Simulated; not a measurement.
# BP (F-43m): ε0 along the axis against strain, fitted and tested on a withheld row

System: BP (F-43m), 1 B and 1 P in the cell. From the study “BP (F-43m) under biaxial strain in the (111) plane”.

Method: DFT PBE, scalar-relativistic, plane waves, PAW; PAW set soft_1. Settings shared by all rows: cutoff 420 eV. Only the zone centre was solved, so an instability at another wavevector cannot show here.

Stress is positive in compression; energies are extrapolated to zero smearing, and E0 is that at rest; the axis is the normal of the plane; the edges not held and the atoms are relaxed in each cell.

Results; the value marked ? is withheld:

```csv
strain (%),ε0 along the axis
-4,9.7194
-3,9.5934
-2,9.4733
-1,9.3600
0,9.2568
1,?
2,9.0695
3,8.9908
4,8.9212
```

**Question.** What ε0 along the axis should the row at strain = 1 % hold? Fit a suitable law to the other rows.

**Law.** No simple law fixes how ε0 follows the strain; it is smooth while the state stays the same, so a cubic is fitted. In symbols, ε0 = c0 + c1 x + c2 x² + c3 x³, x in %.

**Fit.** Least squares on 8 rows gives c0 = 9.25562, c1 = -0.101214, c2 = 0.0040398 and c3 = 8.9246e-5.

```csv
strain (%),computed,fit,computed − fit
-4,9.7194,9.71940,0.00000
-3,9.5934,9.59321,0.00019
-2,9.4733,9.47349,-0.00019
-1,9.3600,9.36078,-0.00078
0,9.2568,9.25562,0.00118
2,9.0695,9.07007,-0.00057
3,8.9908,8.99075,0.00005
4,8.9212,8.92111,0.00009
```

At zero strain ε0 changes by -1.09 % for each percent of strain.

**Prediction.** At strain = 1 % the law predicts 9.15854. The computed value is 9.1576, 0.00094 below the prediction (under 0.1 % of it). The row lies between fitted rows, so this is an interpolation. The miss is 1.7 times the rms residual of the fit, 0.00055.

Wall times in the study that this comes from, which may hold more runs than are used here (PBE, BP, 2 atoms, cutoff 420 eV), all on 4 threads of Arm Neoverse V2, shared host:

| run | k-mesh | runs | wall time |
| --- | --- | --- | --- |
| cell relaxation | 10×10×10 | 1 | 1.5 s |
| cell relaxation | 12×12×12 | 9 | 1.2 to 6 s each |
| DFPT phonons | 12×12×12 | 9 | 9.9 to 14 s each |

[Logs are printed without paths, hosts, clocks, repeated set-up lines and the standing remarks that a program may print on its own settings, such as how far it seeks lower states.]

[Hosts, paths, dates, database ids (printed as entryN), source tags and the programs' standing remarks are cut or masked in the printed files.]
